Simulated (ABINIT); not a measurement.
An input for ABINIT 10.8.3 (Li2HN (R3m)):

```
acell 3*1.0 Angstrom
rprim 
  1.801550854310 1.040125870694 3.032341226900
  -1.801550854310 1.040125870694 3.032341226900
  0.000000000000 -2.080251741389 3.032341226900
ntypat 3
znucl 3 1 7
natom 4
typat 1 1 2 3
xred 
  0.282210000000 0.282210000000 0.282210000000
  0.747246000000 0.747246000000 0.747246000000
  0.088517000000 0.088517000000 0.088517000000
  0.975026000000 0.975026000000 0.975026000000
pp_dirpath "pseudos"
pseudos "Li.upf, H.upf, N.upf"
ecut 36
ngkpt 8 8 8
nshiftk 1
shiftk 0 0 0
kptopt 1
chksymbreak 0
iscf -2
irdden 1
istwfk *1
nband 29
nbdbuf 4
tolwfr 1e-09
nstep 60
prtvol 0
indata_prefix "in"
outdata_prefix "out"
tmpdata_prefix "tmp"
```

```sh
OMP_NUM_THREADS=1 mpirun -n 4 abinit run.abi > log
```

**Question.** Estimate wall time and host memory on 4 MPI ranks of Arm Neoverse V1, shared host.

It took 19 s; on shared hardware allow 9.6 s to 38 s. Peak host memory was 0.31 GiB.

[Paths, hosts, dates, memory and timing lines, banners, echoed tables and standing remarks are left out of the program output.]

[Logs are printed without paths, hosts, clocks, repeated set-up lines and the standing remarks that a program may print on its own settings, such as how far it seeks lower states.]

[Runs of the session that timed out or met a known fault of the program may be left out.]

[Hosts, paths, dates, database ids (printed as entryN), source tags and the programs' standing remarks are cut or masked in the printed files.]

[G0W0 gaps are taken among the corrected bands and points alone; a level outside them can change the order at an edge.]

[Where the unnamed code stands beside ABINIT at settings called matched, ABINIT's density can come from a denser mesh and the files from another edition; pairs whose starting gaps differed by over 0.03 eV were left out, so agreement reads better than it is.]
